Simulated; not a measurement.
# H_i (bond centre, by O) (+1) in a 64-atom cell of LiLaO2 (P2_1/c), part 2 of 2

Aim: the structure, spin and electronic states of H_i (bond centre, by O) in LiLaO2 (P2_1/c) with charge +1. The model is a cell of 64 host atoms with 1 H put in.

Plane-wave PAW DFT, PBEsol and r2SCAN; relaxation and single points of a defect supercell at fixed charge in a uniform background.

So far: The structure; Relaxation, PBEsol.

## 3. Single point on the relaxed structure

Level of this step: plane-wave PAW DFT, PBEsol; single point of a charged defect supercell on the structure relaxed with PBEsol.

Defect states can disperse in a cell of this size, so the energy is taken again at a 2×2×2 shifted mesh, on the relaxed structure. This run also reports how far each state near the gap is spread.

The sampling is now a 2×2×2 shifted mesh.

Contents of qp1.point/input.yaml:

```yaml
crystal:
  checkpoint: "../qp1.relax.run"
  host: checkpoint
total_charge: 1
basis:
  ecutwfc: 420
  xc_grid: 2
hamiltonian:
  xc: pbesol
kpoints:
  mp_grid: { grid: [2, 2, 2], shift: [0.5, 0.5, 0.5] }
scf:
  occupations: { method: fermi_dirac, width: 0.01 }
  max_iter: 60
output:
  forces: true
  eigenvalues: true
  charged_corrections:
    epsilon: [4.5, 4.58, 4.51]
    static_epsilon: [[20.94, 0.0, 1.74], [0.0, 19.87, 0.0], [1.74, 0.0, 23.55]]
    defect_position: [0.382164, 0.327148, 0.441644]
  eigenstates: { localisation: true }
  populations: true
  band_densities: [{ bands: [v1, v1] }, { bands: [c1, c1] }]
  write_density: true
  write_potential: true
  volumetric_format: npy
checkpoint:
  read: "../qp1.relax.run"
  write: "../qp1.point.run"
  compress: false
  write_wavefunctions: false
  write_every: 100000
```

Command:

```console
$ dft run input.yaml --threads 4 --pin off --max-ram 7536MiB --backend cpu --events-out ev --progress --plain --runs-dir out
```

Numbers of over 12 decimals in the logs are rounded to 6 here.

Output:

```text
[...]
crystal.checkpoint: the structure is that of <dir>, a `relax` run, at its step 16: its result, under pbesol at a charge of 1 e; 65 atoms read, 0 with a starting moment; crystal.structure_sha256 for this input is
La: projections on atomic orbitals take those of the free atom [Kr 4d10] 4f0 5s2 5p6 5d1 6s2, of charge +0.00 (hamiltonian.pseudopotentials.projection_atoms); the dataset's partial waves leave at most 1.9e-5 of an orbital's norm unspanned inside its sphere
[...]
Crystal: 65 atoms, lattice volume = 819.245 Å³
Basis set: ecut = 420 eV, 16015 PW (Γ), exchange–correlation on 150×128×150 points (8 copies of the dense FFT grid, shifted against one another)
Bands: 273, of which v1, the nominal top of the filled ones, is band 208 counted from 1 (207 counted from 0)
Symmetry: 1 space group operations
[...]
k-points: 4 of 8 (time reversal used)
[...]
Stability of the state it starts from, as read at its close in the unpolarized treatment: not read negative (Ritz values of 1 − χ₀K, real part plus size of imaginary part, from 1.1 to 1.6, by its mixing steps under no symmetry)
[...]
iter 1 solved again at ethr=2.07e-7 eV; its pass at ethr=3.10e-3 eV (dr2=8.60e-4 eV) is discarded
[...]
SCF iter   6: F=-119902.830285 eV  HF=-119902.830285 eV  |F-HF|=7.13e-10  |Δ(HF+E_count)|=   2.81e-8  Δρ=7.86e-7  dr2=6.27e-9  ethr=2.40e-11  ⟨swp⟩=20.0  Hψ=7760  notcnv=0
SCF 1 converged in 6 iterations: F = -119902.830285 eV  dr2 = 6.27e-9
[...]
SCF converged after 6 iterations
Free energy (F): -119902.830285 eV
[...]
Internal energy: -119902.830285 eV  (E = F + TS)
E sigma→0 (E₀):  -119902.830285 eV
Fermi energy:    10.605930 eV
[...]
--- Forces (eV/Å), atoms counted from 1 ---
  atom   1  Li    -0.00045442    -0.00259107    -0.01009999
  atom   2  Li     0.00423179     0.00201633     0.00042943
  [... 4 atoms left out ...]
  atom   7  Li    -0.00489651    -0.00514083     0.00139529
  [... 4 atoms left out ...]
  atom  12  Li     0.00147720     0.00260821     0.00361593
  [... 4 atoms left out ...]
  atom  17  La     0.00232630    -0.01454715    -0.00334649
  [... 7 atoms left out ...]
  atom  25  La     0.00045507     0.00824289    -0.00074146
  [... 7 atoms left out ...]
  atom  33  O     -0.00157374    -0.00541562     0.00159043
  [... 11 atoms left out ...]
  atom  45  O      0.00084608     0.00641927     0.00313597
  [... 11 atoms left out ...]
  atom  57  O      0.00056858    -0.00648323     0.00294767
  [... 3 atoms left out ...]
  atom  61  O     -0.00319060    -0.00435987    -0.00159428
  [... 3 atoms left out ...]
  atom  65  H      0.01765044     0.01577973     0.00276189
  max |Σ_I F_I| component: 8.35e-6 eV/Å
--- Charged-cell corrections in eV (Makov–Payne, q = +1.000 e, ε = [4.500, 4.580, 4.510] of the electrons, [[20.940, 0.000, 1.740], [0.000, 19.870, 0.000], [1.740, 0.000, 23.550]] with the ions) ---
[...]
F Makov-Payne    = n/a  (the rows are of the electrons' constant alone; dft place-levels tells what screens the charge)
[...]
--- Band table (eV) ---
[...]
[... further k-points left out ...]
--- Löwdin populations: 65 sites ---
  site symbol       q [e]
     0     Li      2.2539
     1     Li      2.2566
  [... 4 atoms left out ...]
     6     Li      2.2581
  [... 4 atoms left out ...]
    11     Li      2.2594
  [... 4 atoms left out ...]
    16     La     10.2156
  [... 7 atoms left out ...]
    24     La     10.2151
  [... 7 atoms left out ...]
    32      O      6.6576
  [... 11 atoms left out ...]
    44      O      6.6417
  [... 11 atoms left out ...]
    56      O      6.7082
  [... 3 atoms left out ...]
    60      O      6.7283
  [... 3 atoms left out ...]
    64      H      0.6616
  spilling = 0.004430 (of n_electrons = 416.000000)
--- Band densities, each state counted as filled ---
  window                                       electrons  max residual (eV)  cut levels
  bands: [v1, v1]                               2.000000             2.4e-9           0
  bands: [c1, c1]                               2.000000             1.3e-4           0
```

Elapsed: 88 s, on 4 threads of Arm Neoverse V1, shared host; peak memory 4.2 GiB; 5.8 min of CPU time.

Under PBEsol at a 2×2×2 shifted mesh the largest force component on this structure is 0.02 eV/Å.

From eigenstates.tsv, first k-point; energies on the run's zero. The participation number counts the atoms that a state is spread over, of 65; bands count from 0.

| spin | band | energy (eV) | occupation | participation | largest share on | share |
| --- | --- | --- | --- | --- | --- | --- |
| both | 202 | 8.380 | 2.00 | 31.8 | O35 | 0.06 |
| both | 203 | 8.411 | 2.00 | 30.9 | O62 | 0.06 |
| both | 204 | 8.425 | 2.00 | 32.9 | O64 | 0.06 |
| both | 205 | 8.454 | 2.00 | 31.0 | O63 | 0.07 |
| both | 206 | 8.542 | 2.00 | 28.5 | O63 | 0.07 |
| both | 207 | 8.585 | 2.00 | 29.5 | O64 | 0.06 |
| both | 208 | 12.706 | 0.00 | 32.9 | La24 | 0.09 |
| both | 209 | 12.725 | 0.00 | 38.4 | La24 | 0.06 |
| both | 210 | 12.752 | 0.00 | 41.0 | La21 | 0.06 |
| both | 211 | 12.782 | 0.00 | 40.5 | La18 | 0.05 |
| both | 212 | 12.898 | 0.00 | 37.3 | La31 | 0.06 |

Under PBEsol at the first k-point of a 2×2×2 shifted mesh, the highest filled state is spread over 30 of 65 atoms, and the lowest empty one, 4.12 eV above it, is spread over 33 of 65 atoms.

Löwdin populations of the atoms near the centre, and their excess over far atoms of the same element, which can also hold differences between inequivalent host sites (the log counts sites from 0):

| atom | distance from the centre (Å) | electrons | excess |
| --- | --- | --- | --- |
| O57 | 0.96 | 6.708 | 0.025 |
| Li1 | 1.00 | 2.254 | -0.002 |
| H65 | 1.64 | 0.662 | - |
| O61 | 2.50 | 6.728 | 0.045 |
| O33 | 2.56 | 6.658 | -0.026 |
| La17 | 2.68 | 10.216 | -0.002 |
| La25 | 2.81 | 10.215 | -0.003 |
| O45 | 2.85 | 6.642 | -0.041 |

Smooth density of the highest filled band in the bc plane at fractional x = 0.382, through the centre, with atoms of Li and La and O within 0.45 Å of it.

Ten steps, logarithmic in the rise over the least value, from '_' (0.00 Å⁻³) to '@' (0.11 Å⁻³), each cell a mean:
```
__________..::--==--..____________..--**%%##::..______
________..------..__....::......____::====--__________
______..::--::..__..--++++++++--..__......____________
________....______--**%%@@@@##==..____________________
__________....____--++++##%%++--..____________________
______..::::..____....::----::..__________..::::..____
______..----::________________________..--==++++--..__
________::::..________________________--**####**--..__
__........__________________..::::__..--++**++==..____
____________________________::::..__..::::::::..______
____________________________....______________________
______________....________________________......______
______________....______________________::::::..______
......______________________________..::::::______....
++--..____________________________..::::..____..::==++
**--..____________________________....________..==**##
==::..________________________________..______..==++**
..__....______..::--::..__________..::::..______..::..
____....__..--++**##++--..________::--::..____________
..__....__--**%%%%%%++::________..::::..____________..
......__..==**##**==--..________......______________..
..::..__..--==--::....____________________..::::..____
....______....____..__________________..--==++==::..__
______________..::::..______________::++%%%%++--::..__
```
Columns run along b (9.6 Å), rows up along c (11.0 Å). Atoms in or near the plane, at fractional coordinates: Li at (0.33, 0.35), Li at (0.84, 0.85), La at (0.25, 0.94), La at (0.75, 0.43), O at (0.45, 0.83), O at (0.95, 0.34), O at (0.30, 0.18), O at (0.81, 0.67), O at (0.34, 0.54), O at (0.81, 0.02).

Smooth density of the lowest empty band in the bc plane at fractional x = 0.382, through the centre, with atoms of Li and La and O within 0.45 Å of it.

Ten steps, logarithmic in the rise over the least value, from '_' (0.00 × 1e-2 Å⁻³) to '@' (2.55 × 1e-2 Å⁻³), each cell a mean:
```
--------==++**##******++********++--..--##@@%%**==----
..____::==**####**==::::--======::::::::==++==--::::..
__..--++##****####++==++++==--..==****++==--::..______
..--==****++--++**++**%%%%**::==##%%%%####**==--______
::--======::::--====++****++::**%%@@@@%%##**--........
::----::............--++++==::##@@@@@@##**--::----::::
..::::::....____..--==******==##@@@@##++--**%%**==::..
....::::..____..--==++**##%%##****--::::==%%%%++::____
::..::::..__..::--==++******##%%**==::..**@@%%==--::::
--------::......------::::::++****++--::==**++++======
========--..__::==--..::----==++++++==----==++**++++==
++++====::____::++++----------====++++====******++++==
====--::..____==++==--::::::::----==++**####++++==----
----::::----::..........__........::==##%%##++--......
++::::==++++==--::::..______....--++**####**++====++==
++::==++****++++--::__....::::--==++++====++==++##%%##
::--++####****==::__..::::::----====--....::--==++**++
..==######**++--..--------::--------..______....::----
--++####**==--==****==::....::----::______..::--==++++
++++++==::::==**%%**--______....::..____..::==++**####
++**++==::__==####==----------::::::..__::==++****##**
==****++==::--======++++****++++++==::..--++****++==--
++++++++====--::==**############**++--..++####==::--==
====++++++++====++################++--..==####++======
```
Columns run along b (9.6 Å), rows up along c (11.0 Å). Atoms in or near the plane, at fractional coordinates: Li at (0.33, 0.35), Li at (0.84, 0.85), La at (0.25, 0.94), La at (0.75, 0.43), O at (0.45, 0.83), O at (0.95, 0.34), O at (0.30, 0.18), O at (0.81, 0.67), O at (0.34, 0.54), O at (0.81, 0.02).

Electrostatic potential energy in the bc plane at fractional x = 0.382, through the centre, with atoms of Li and La and O within 0.45 Å of it. With pseudopotentials it is smooth inside the atoms' cores, unlike the true potential.

Ten even steps from '0' (-35 eV) to '9' (13 eV), each cell a mean:
```
999851120279999999983259999
999720540489999999999887789
999720013797437999999964479
999864468972017999999854689
999988899972259999999988999
999999999998898777899999999
999889999999975335898535999
899899988999741014884003999
999999999998630036884137999
999999999998754468998889999
999999985589888899998788999
999999831389999999753236899
999999855899999997301005899
999999999878999985036116999
389999997446999985001158852
389999997558999986434689500
799999998899999998888999523
887889999999999999999999999
643579963489999999999999998
100479600289999999999999985
001589512699999999999999873
336899988999999999999999875
778999877789999999998558987
999986311478999999983017999
```
Columns run along b (9.6 Å; values clipped at the 3rd and 97th percentile), rows up along c (11.0 Å). Atoms in or near the plane, at fractional coordinates: Li at (0.33, 0.35), Li at (0.84, 0.85), La at (0.25, 0.94), La at (0.75, 0.43), O at (0.45, 0.83), O at (0.95, 0.34), O at (0.30, 0.18), O at (0.81, 0.67), O at (0.34, 0.54), O at (0.81, 0.02).

## 4. Single point, r2SCAN

r2SCAN on the same structure is run to see how far the result rests on the functional, though not on the errors that semilocal functionals share; the sampling changes too, to one point at (¼, ¼, ¼), so differences hold both changes.

The sampling is now one point at (¼, ¼, ¼).

Contents of qp1.r2scan/input.yaml:

```yaml
crystal:
  checkpoint: "../qp1.relax.run"
  host: checkpoint
total_charge: 1
basis:
  ecutwfc: 500
  xc_grid: 2
hamiltonian:
  xc: r2scan
kpoints:
  mp_grid: { grid: [1, 1, 1], shift: [0.25, 0.25, 0.25] }
scf:
  occupations: { method: fermi_dirac, width: 0.01 }
  max_iter: 60
output:
  forces: true
  eigenvalues: true
  charged_corrections:
    epsilon: [4.5, 4.58, 4.51]
    static_epsilon: [[20.94, 0.0, 1.74], [0.0, 19.87, 0.0], [1.74, 0.0, 23.55]]
    defect_position: [0.382164, 0.327148, 0.441644]
checkpoint:
  write: "../qp1.r2scan.run"
  compress: false
  write_wavefunctions: false
  write_every: 100000
```

Output:

```text
[...]
Crystal: 65 atoms, lattice volume = 819.245 Å³
Basis set: ecut = 500 eV, 20857 PW (Γ), exchange–correlation on 162×144×162 points (8 copies of the dense FFT grid, shifted against one another)
Bands: 273, of which v1, the nominal top of the filled ones, is band 208 counted from 1 (207 counted from 0)
Symmetry: 1 space group operations
[...]
k-points: 1
[...]
SCF iter   1: F=—  HF=-121847.246508 eV  |F-HF|=—  |Δ(HF+E_count)|=         —  Δρ=1.60e-2  dr2=2.64e0  dr2_τ=2.27e0  ethr=1.77e-3  ⟨swp⟩=7.0  Hψ=1103  notcnv=0  defer=24
[...]
SCF iter   3: F=—  HF=-121848.927731 eV  |F-HF|=—  |Δ(HF+E_count)|=   3.60e-3  Δρ=2.78e-3  dr2=4.55e-2  dr2_τ=3.27e-3  ethr=3.52e-5  ⟨swp⟩=3.0  Hψ=408  notcnv=0  defer=25
[...]
Internal energy: -121848.925568 eV  (E = F + TS)
E sigma→0 (E₀):  -121848.925568 eV
Fermi energy:    10.786145 eV
[...]
--- Forces (eV/Å), atoms counted from 1 ---
  atom   1  Li    -0.00535567    -0.04287616    -0.01446679
  atom   2  Li     0.01097192    -0.01768140    -0.00688404
  [... 4 atoms left out ...]
  atom   7  Li    -0.01204859    -0.01219649    -0.00187784
  [... 4 atoms left out ...]
  atom  12  Li    -0.00189558     0.03565408    -0.00043455
  [... 4 atoms left out ...]
  atom  17  La     0.00120769     0.02656064     0.02704748
  [... 7 atoms left out ...]
  atom  25  La     0.03347816    -0.03278707    -0.01691253
  [... 7 atoms left out ...]
  atom  33  O      0.13372755    -0.03327534     0.02568019
  [... 11 atoms left out ...]
  atom  45  O      0.14396722     0.02432343     0.01512639
  [... 11 atoms left out ...]
  atom  57  O      0.35502402     0.15929508     0.47469825
  [... 3 atoms left out ...]
  atom  61  O     -0.01158588    -0.03520908    -0.11165009
  [... 3 atoms left out ...]
  atom  65  H     -0.40186700    -0.20061474    -0.44854026
  max |Σ_I F_I| component: 4.57e-3 eV/Å
[...]
--- Band table (eV) ---
[...]
[key lines of the parts left out:]
SCF converged after 9 iterations
Free energy (F): -121848.925568 eV
```

Wall time 33 s (4 threads); peak memory 2.2 GiB; 2.1 min of CPU time.

Under r2SCAN at one point at (¼, ¼, ¼) the largest force component on this structure is 0.47 eV/Å, so it isn't at rest in these settings. Filled and empty levels lie 4.67 eV apart, against 4.12 eV under PBEsol at the same k-points.

From the caveats of place-levels on the PBEsol run of this state at a 2×2×2 shifted mesh, each cut to its opening words:

- charge +1: how wide its charge is, is not read beside other atoms or cores, and a band state would take no correction
- charge +1: its displacements don't fall off away from the defect: farther atoms stand 0.081 Å off the host's places

## 5. Summary of results

| Quantity | Value |
| --- | --- |
| charge | +1 |
| total moment | none, the run has no spin polarisation |
| energy gained in the first finished relaxation of this state as set up | 4.43 eV, from the start as set up |
| largest displacement from the places given at the start (PBEsol) | 1.63 Å |
| neighbours of H65 (PBEsol) | O 1.01, O 1.80, Li 2.01, Li 2.14, Li 2.47, La 2.48 Å |
| highest filled state at the first k-point | spread over 30 of 65 atoms |
| lowest empty state at the first k-point | 4.12 eV above it, spread over 33 of 65 atoms |

**Reading.** At charge +1 the cell relaxes by 4.43 eV from its start (a figure that depends in part on that start) in its first finished relaxation; after the last one (PBEsol) atoms stand up to 1.63 Å from the places given at the start; at the first k-point the highest filled state is spread over 30 of 65 atoms and the lowest empty one lies 4.12 eV above it. place-levels (PBEsol) holds charge +1 at 0 μB, and puts (+1/0) at 3.76 eV (no change of the lowest state) above the valence top, with a gap of 3.74 eV. The energy fell by 4.426 eV from the randomly displaced start; against the sites as typed, H65 ends farthest off, by 1.63 Å, once the mean shift is taken out. H65 ends 1.64 Å from where it was put, so the defect's name tells the start alone. Against a neutral run at the same places, place-levels reads the difference in charge as wide (3.07 Å where it is widest against the cell, wide from 1.27 Å); the carrier so read can be that of either run. Limits: PBEsol makes the gap too small and tends to spread out bound carriers; spin–orbit coupling, which can matter with heavy atoms, is left out.

[Logs are printed without paths, hosts, clocks, repeated set-up lines and the standing remarks that a program may print on its own settings, such as how far it seeks lower states.]

[Hosts, paths, dates, database ids (printed as entryN), source tags and the programs' standing remarks are cut or masked in the printed files.]

[A defect's name tells the site on which it was built; relaxed atoms can leave that site.]

[For some hosts the program warned that the k-mesh of the response run may be too coarse for force constants and the static dielectric constant; such warnings are not shown here.]
